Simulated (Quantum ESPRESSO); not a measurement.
# GaSb (F-43m): modes at Γ and the response to a field, part 2 of 2

Which modes does GaSb (F-43m) have at the zone centre?

Quantum ESPRESSO 7.5; DFT LDA, scalar-relativistic, plane waves, GBRV ultrasoft pseudopotentials.

So far. Step 2 (A probe with smearing): A gap of 0.46 eV opens on this mesh, so the crystal is taken as an insulator; the start stands at -1.9 GPa. Step 4 (Ground state): The cell stands at -0.072 GPa, close enough for phonons. The relaxed cell has a = 6.047 Å (conventional setting).

The database entry behind the starting cell differs from later determinations by our own check (about 0.4 % long), so it need not match the best structure at ambient conditions.

### Step 5. Zone-centre response

At q = 0 one unit cell holds all displacements; symmetry groups them into irreducible representations that are solved one by one. The response to a field gives ε∞ and the Born charges, which polar modes need.

ph.in

```
phonons
&INPUTPH
  prefix = 'x'
  outdir = './tmp'
  fildyn = 'g.dyn'
  tr2_ph = 1.0d-18
  epsil  = .true.
/
0.000000000000 0.000000000000 0.000000000000
```

Started as:

```
> OMP_NUM_THREADS=1 mpirun -n 4 ph.x -nk 4 -in ph.in > ph.out
```

Log:

```text
[banners, grids, parts of the stress and lines that vanish by symmetry left out]
[banner, memory and clock lines left out]
Program PHONON v.7.5

     ./tmp/x.save/

     IMPORTANT: XC functional enforced from input :
     Exchange-correlation= PZ
                           (   1   1   0   0   0   0   0)
     Any further DFT definition will be discarded
     Please, verify this is what you really want

     G-vector sticks info

     Check: negative core charge=   -0.000001
     Reading collected, re-writing distributed wavefunctions in ./tmp/

     Number and degeneracy of irreps per q-point
       N         xq(1)         xq(2)         xq(3)   N irreps
       1   0.000000000   0.000000000   0.000000000       2
        3   3

     Calculation of q =    0.0000000   0.0000000   0.0000000

     phonons

     bravais-lattice index     =            2
     lattice parameter (alat)  =      11.4277  a.u.
     unit-cell volume          =     373.0948 (a.u.)^3
     number of atoms/cell      =            2
     number of atomic types    =            2
     kinetic-energy cut-off    =      50.0000  Ry
     charge density cut-off    =     400.0000  Ry
     convergence threshold     =      1.0E-18
     beta                      =       0.7000
     number of iterations used =            4
     Exchange-correlation= PZ
                           (   1   1   0   0   0   0   0)

     celldm(1)=   11.42772  celldm(2)=    0.00000  celldm(3)=    0.00000
     celldm(4)=    0.00000  celldm(5)=    0.00000  celldm(6)=    0.00000

     crystal axes: (cart. coord. in units of alat)
               a(1) = ( -0.5000  0.0000  0.5000 )
               a(2) = (  0.0000  0.5000  0.5000 )
               a(3) = ( -0.5000  0.5000  0.0000 )

     reciprocal axes: (cart. coord. in units 2 pi/alat)
               b(1) = ( -1.0000 -1.0000  1.0000 )
               b(2) = (  1.0000  1.0000  1.0000 )
               b(3) = ( -1.0000  1.0000 -1.0000 )

     Atoms inside the unit cell:

     Cartesian axes

     site n.  atom      mass           positions (alat units)
        1  Ga     69.7230   tau(    1) = (    0.00000    0.00000    0.00000  )
        2  Sb    121.7600   tau(    2) = (   -0.25000    0.25000    0.25000  )

     Computing dynamical matrix for
                    q = (   0.0000000   0.0000000   0.0000000 )

     25 Sym.Ops. (with q -> -q+G )

     G cutoff = 1323.1823  (  50557 G-vectors)     FFT grid: ( 54, 54, 54)
     G cutoff =  661.5911  (  17933 G-vectors)  smooth grid: ( 40, 40, 40)
     number of k points=    60
                       cart. coord. in units 2pi/alat
        k(    1) = (  -0.0625000   0.0625000   0.0625000), wk =   0.0078125
        k(    2) = (  -0.1875000   0.1875000  -0.0625000), wk =   0.0234375
        k(    3) = (  -0.3125000   0.3125000  -0.1875000), wk =   0.0234375
        [... further k-points left out ...]

     PseudoPot. # 1 for Ga read from file:
     ./pseudo/Ga.upf
     Pseudo is Ultrasoft + core correction, Zval = 19.0
     Using radial grid of  871 points,  6 beta functions with:
                l(1) =   0
                l(2) =   0
                l(3) =   1
                l(4) =   1
                l(5) =   2
                l(6) =   2
     Q(r) pseudized with  8 coefficients,  rinner =    1.250   1.250   1.250
                                                       1.250   1.250

     PseudoPot. # 2 for Sb read from file:
     ./pseudo/Sb.upf
     Pseudo is Ultrasoft + core correction, Zval = 15.0
     Using radial grid of  891 points,  6 beta functions with:
                l(1) =   0
                l(2) =   0
                l(3) =   1
                l(4) =   1
                l(5) =   2
                l(6) =   2
     Q(r) pseudized with  8 coefficients,  rinner =    1.350   1.350   1.350
                                                       1.350   1.350

     Mode symmetry, T_d (-43m)  point group:

     Electric field:
     Dielectric constant
     Born effective charges as d Force / d E

     Atomic displacements:
     There are    2 irreducible representations

     Representation     1      3 modes -  To be done

     Representation     2      3 modes -  To be done

     Alpha used in Ewald sum =   2.8000

     Electric Fields Calculation

      iter #   1   av.it.:   9.0
      thresh= 1.000E-02 alpha_mix =  0.700 |ddv_scf|^2 =  6.021E-08

      iter #   2   av.it.:  21.6
      thresh= 2.454E-05 alpha_mix =  0.700 |ddv_scf|^2 =  3.829E-09

      iter #   3   av.it.:  21.1
      thresh= 6.188E-06 alpha_mix =  0.700 |ddv_scf|^2 =  7.728E-11

      iter #   4   av.it.:  21.7
      thresh= 8.791E-07 alpha_mix =  0.700 |ddv_scf|^2 =  1.498E-12

      iter #   5   av.it.:  20.8
      thresh= 1.224E-07 alpha_mix =  0.700 |ddv_scf|^2 =  3.269E-14

      iter #   6   av.it.:  21.4
      thresh= 1.808E-08 alpha_mix =  0.700 |ddv_scf|^2 =  9.386E-17

      iter #   7   av.it.:  22.3
      thresh= 9.688E-10 alpha_mix =  0.700 |ddv_scf|^2 =  5.312E-18

      iter #   8   av.it.:  22.2
      thresh= 2.305E-10 alpha_mix =  0.700 |ddv_scf|^2 =  4.327E-20

     End of electric fields calculation

          Dielectric constant in cartesian axis

          (      19.051085823      -0.000000000      -0.000000000 )
          (      -0.000000000      19.051085823       0.000000000 )
          (      -0.000000000       0.000000000      19.051085823 )

          Effective charges (d Force / dE) in cartesian axis without acoustic sum rule applied (asr)

           atom    1  Ga    Mean Z*:        1.66796
      Ex  (        1.66796        0.00000       -0.00000 )
      Ey  (        0.00000        1.66796        0.00000 )
      Ez  (       -0.00000        0.00000        1.66796 )
           atom    2  Sb    Mean Z*:       -1.68069
      Ex  (       -1.68069        0.00000        0.00000 )
      Ey  (        0.00000       -1.68069        0.00000 )
      Ez  (        0.00000        0.00000       -1.68069 )

          Effective charges Sum: Mean:       -0.01272
             -0.01272        0.00000       -0.00000
              0.00000       -0.01272        0.00000
              0.00000        0.00000       -0.01272

          Effective charges (d Force / dE) in cartesian axis with asr applied:
           atom    1  Ga    Mean Z*:        1.67432
      E*x (        1.67432        0.00000       -0.00000 )
      E*y (        0.00000        1.67432        0.00000 )
      E*z (       -0.00000       -0.00000        1.67432 )
           atom    2  Sb    Mean Z*:       -1.67432
      E*x (       -1.67432       -0.00000        0.00000 )
      E*y (       -0.00000       -1.67432        0.00000 )
      E*z (        0.00000        0.00000       -1.67432 )

     Representation #   1 modes #   1   2   3

     Self-consistent Calculation

      iter #   1   av.it.:  10.7
      thresh= 1.000E-02 alpha_mix =  0.700 |ddv_scf|^2 =  1.271E-06

      iter #   2   av.it.:  21.7
      thresh= 1.127E-04 alpha_mix =  0.700 |ddv_scf|^2 =  1.609E-07

      iter #   3   av.it.:  21.4
      thresh= 4.011E-05 alpha_mix =  0.700 |ddv_scf|^2 =  1.827E-10

      iter #   4   av.it.:  22.2
      thresh= 1.352E-06 alpha_mix =  0.700 |ddv_scf|^2 =  2.305E-12

      iter #   5   av.it.:  22.6
      thresh= 1.518E-07 alpha_mix =  0.700 |ddv_scf|^2 =  9.325E-14

      iter #   6   av.it.:  22.6
      thresh= 3.054E-08 alpha_mix =  0.700 |ddv_scf|^2 =  1.280E-15

[...]
End of self-consistent calculation

     Convergence has been achieved

     Representation #   2 modes #   4   5   6

     Self-consistent Calculation

[...]
iter #   3   av.it.:  22.1
      thresh= 3.814E-05 alpha_mix =  0.700 |ddv_scf|^2 =  1.803E-09

      iter #   4   av.it.:  22.9
      thresh= 4.247E-06 alpha_mix =  0.700 |ddv_scf|^2 =  6.205E-12

      iter #   5   av.it.:  22.9
      thresh= 2.491E-07 alpha_mix =  0.700 |ddv_scf|^2 =  1.163E-13

      iter #   6   av.it.:  22.6
      thresh= 3.410E-08 alpha_mix =  0.700 |ddv_scf|^2 =  1.084E-15

      iter #   7   av.it.:  22.5
      thresh= 3.292E-09 alpha_mix =  0.700 |ddv_scf|^2 =  1.144E-16

      iter #   8   av.it.:  21.9
      thresh= 1.070E-09 alpha_mix =  0.700 |ddv_scf|^2 =  3.079E-18

      iter #   9   av.it.:  23.1
      thresh= 1.755E-10 alpha_mix =  0.700 |ddv_scf|^2 =  2.632E-20

     End of self-consistent calculation

     Convergence has been achieved

     Number of q in the star =    1
     List of q in the star:
          1   0.000000000   0.000000000   0.000000000

          Dielectric constant in cartesian axis

          (      19.051085823      -0.000000000      -0.000000000 )
          (      -0.000000000      19.051085823       0.000000000 )
          (      -0.000000000       0.000000000      19.051085823 )

          Effective charges (d Force / dE) in cartesian axis without acoustic sum rule applied (asr)

           atom    1  Ga    Mean Z*:        1.66796
      Ex  (        1.66796        0.00000       -0.00000 )
      Ey  (        0.00000        1.66796        0.00000 )
      Ez  (       -0.00000        0.00000        1.66796 )
           atom    2  Sb    Mean Z*:       -1.68069
      Ex  (       -1.68069        0.00000        0.00000 )
      Ey  (        0.00000       -1.68069        0.00000 )
      Ez  (        0.00000        0.00000       -1.68069 )

          Effective charges Sum: Mean:       -0.01272
             -0.01272        0.00000       -0.00000
              0.00000       -0.01272        0.00000
              0.00000        0.00000       -0.01272

          Effective charges (d Force / dE) in cartesian axis with asr applied:
           atom    1  Ga    Mean Z*:        1.67432
      E*x (        1.67432        0.00000       -0.00000 )
      E*y (        0.00000        1.67432        0.00000 )
      E*z (       -0.00000       -0.00000        1.67432 )
           atom    2  Sb    Mean Z*:       -1.67432
      E*x (       -1.67432       -0.00000        0.00000 )
      E*y (       -0.00000       -1.67432        0.00000 )
      E*z (        0.00000        0.00000       -1.67432 )

     Diagonalizing the dynamical matrix

     q = (    0.000000000   0.000000000   0.000000000 )

 **************************************************************************
     freq (    1) =      -0.223506 [THz] =      -7.455354 [cm-1]
     freq (    2) =      -0.223506 [THz] =      -7.455354 [cm-1]
     freq (    3) =      -0.223506 [THz] =      -7.455354 [cm-1]
     freq (    4) =       6.792438 [THz] =     226.571359 [cm-1]
     freq (    5) =       6.792438 [THz] =     226.571359 [cm-1]
     freq (    6) =       6.792438 [THz] =     226.571359 [cm-1]
 **************************************************************************

     Mode symmetry, T_d (-43m)  point group:

     freq (   1-   3) =         -7.5  [cm-1]   --> T_2  G_15 P_4   I+R
     freq (   4-   6) =        226.6  [cm-1]   --> T_2  G_15 P_4   I+R
```

Run time: 8.7 min. Hardware: 4 MPI ranks of Arm Neoverse V2, shared host; 35 min of CPU time.

Read from the output:

```yaml
miss_of_the_charge_sum_rule: 0.01273 e
largest_acoustic_frequency_at_the_zone_centre_before_the_sum_rule: -7.46 cm⁻¹
highest_optical_zone_centre_mode_no_lo_to_term: 226.6 cm⁻¹
lowest_optical_zone_centre_mode: 226.6 cm⁻¹
mean_high_frequency_dielectric_constant: 19.05
largest_born_charge_in_size_third_of_the_trace: 1.681 e
```

Born charge (rows field, columns displacement), before the sum rule (e), principal values of the symmetric part by kind of site:

| atom | atoms with these values | low | middle | high | mean |
| --- | --- | --- | --- | --- | --- |
| Ga1 | 1 | 1.67 | 1.67 | 1.67 | 1.67 |
| Sb2 | 1 | -1.68 | -1.68 | -1.68 | -1.68 |

In full for Ga1:

```
1.67 0.00 0.00
0.00 1.67 0.00
0.00 0.00 1.67
```

High-frequency dielectric tensor:

```
19.05  0.00  0.00
 0.00 19.05  0.00
 0.00  0.00 19.05
```

The acoustic modes at Γ come out as far as 7.5 cm⁻¹ from zero, where they should vanish, a small numerical error; the Born charges miss their sum rule by 0.013 e, which is good.

### Step 6. Zone-centre analysis

A rigid shift of the crystal must cost nothing, but grids and finite bases break this; the acoustic sum rule is imposed before the matrix is diagonalised again. With Born charges the intensities follow, and the static dielectric tensor.

dynmat.in

```
&INPUT
  fildyn = 'g.dyn'
  asr    = 'simple'
  fileig = 'dynmat.eig'
  lperm  = .true.
/
```

Started as:

```
> dynmat.x -in dynmat.in > dynmat.out
```

Log:

```text
[banner, memory and clock lines left out]
Program DYNMAT v.7.5

     Reading Dynamical Matrix from file g.dyn
     ...Force constants read
     ...epsilon and Z* read
     A direction for q was not specified:TO-LO splitting will be absent

     Polarizability (A^3 units)
     multiply by 0.142510 for Clausius-Mossotti correction
        79.417463   -0.000000   -0.000000
        -0.000000   79.417463    0.000000
        -0.000000    0.000000   79.417463

     IR activities are in (D/A)^2/amu units

# mode   [cm-1]    [THz]      IR
    1     -0.00   -0.0000    0.0000
    2     -0.00   -0.0000    0.0000
    3      0.00    0.0000    0.0000
    4    226.70    6.7964    1.4588
    5    226.70    6.7964    1.4588
    6    226.70    6.7964    1.4588

Electronic dielectric permittivity tensor (relative, adimensional)
        19.051086   -0.000000   -0.000000
        -0.000000   19.051086    0.000000
        -0.000000    0.000000   19.051086

 ... with zone-center polar mode contributions
        20.146084    0.000000    0.000000
         0.000000   20.146084    0.000000
         0.000000    0.000000   20.146084
```

The job ended after 0.47 s (1 thread).

Numbers from this step:

| Quantity | Value |
| --- | --- |
| highest optical zone-centre mode (no LO-TO term) | 226.7 cm⁻¹ |
| lowest optical zone-centre mode | 226.7 cm⁻¹ |
| mean static dielectric constant | 20.15 |

Unit eigenvectors of the mass-weighted matrix after the sum rule; no LO-TO term. The modes at Γ (shares of kinetic energy by element, %):

| mode | frequency (cm⁻¹) | symmetry | Ga % | Sb % |
| --- | --- | --- | --- | --- |
| 1 | 0.0 | acoustic | 36 | 64 |
| 2 | 0.0 | acoustic | 36 | 64 |
| 3 | 0.0 | acoustic | 36 | 64 |
| 4 | 226.7 | T2 | 64 | 36 |
| 5 | 226.7 | T2 | 64 | 36 |
| 6 | 226.7 | T2 | 64 | 36 |

Displacements in mode 6 (226.7 cm⁻¹), the largest set to 1:
```
Ga1  0.00  1.00  0.00
Sb2  0.00 -0.57  0.00
```

Degenerate modes summed, no LO-TO term. Lines of the infrared spectrum (strongest = 100):

| position (cm⁻¹) | lines merged | label | IR intensity, relative |
| --- | --- | --- | --- |
| 227 | 3 | T2 | 100 |

Static dielectric tensor (ions relaxed, fixed cell):

```
20.15  0.00  0.00
 0.00 20.15  0.00
 0.00  0.00 20.15
```

The rule moves no optical mode by more than 0.2 cm⁻¹.

### Step 7. Modes along a direction of q (1 0 0)

A longitudinal polar mode sets up a macroscopic field that stiffens it; the term hangs on the direction from which q goes to zero.

dynmat.in

```
&INPUT
  fildyn = 'g.dyn'
  asr    = 'simple'
  fileig = 'dynmat.eig'
  q(1)   = 1.0
  q(2)   = 0.0
  q(3)   = 0.0
/
```

Started as:

```
> dynmat.x -in dynmat.in > dynmat.out
```

Log:

```text
[banner, memory and clock lines left out]
Program DYNMAT v.7.5

     Reading Dynamical Matrix from file g.dyn
     ...Force constants read
     ...epsilon and Z* read

     Polarizability (A^3 units)
     multiply by 0.142510 for Clausius-Mossotti correction
        79.417463   -0.000000   -0.000000
        -0.000000   79.417463    0.000000
        -0.000000    0.000000   79.417463

     IR activities are in (D/A)^2/amu units

# mode   [cm-1]    [THz]      IR
    1     -0.00   -0.0000    0.0000
    2      0.00    0.0000    0.0000
    3      0.00    0.0000    0.0000
    4    226.70    6.7964    1.4588
    5    226.70    6.7964    1.4588
    6    233.13    6.9890    1.4588
```

It took 0.47 s on 1 thread.

This step gave:

- highest mode moved by the LO-TO term: 233.1 cm⁻¹

Zone-centre frequencies as printed; negative means imaginary. Modes:

| mode | frequency (cm⁻¹) |
| --- | --- |
| 1 | 0 |
| 2 | 0 |
| 3 | 0 |
| 4 | 226.7 |
| 5 | 226.7 |
| 6 | 233.1 |

The field moves one mode, from 227 to 233 cm⁻¹; the others stay.

### Step 8. Summary of results

| Property | Result |
| --- | --- |
| space group after relaxation | F-43m |
| volume per atom | 27.6 Å³ |
| gap on the k-mesh | 0.464 eV |
| highest optical zone-centre mode (no LO-TO term) | 226.7 cm⁻¹ |
| highest mode moved by the LO-TO term | 233.1 cm⁻¹ |
| mean high-frequency dielectric constant | 19.1 |
| largest Born charge in size (third of the trace) | 1.68 e |
| mean static dielectric constant | 20.1 |
| imaginary optical modes at the zone centre (no q mesh in this session) | none |

At the LDA level the optical modes of GaSb (F-43m) at the zone centre (no LO-TO term) lie at 227 cm⁻¹. Along the directions run, the highest mode that the macroscopic field moves lies at 233 cm⁻¹. Lattice motion raises the mean dielectric constant from 19.05 to 20.15. The Lyddane-Sachs-Teller relation holds: (ωLO/ωTO)² is 1.06 and ε₀/ε∞ is 1.06. These are harmonic frequencies at zero temperature: anharmonic shifts and linewidths and thermal expansion are left out. Spin-orbit coupling is left out, which can matter for the heavy elements here.

[Host names and launcher messages were left out of these logs when they were recorded.]

[Logs are printed without paths, hosts, clocks, repeated set-up lines and the standing remarks that a program may print on its own settings, such as how far it seeks lower states.]

[Hosts, paths, dates, database ids (printed as entryN), source tags and the programs' standing remarks are cut or masked in the printed files.]
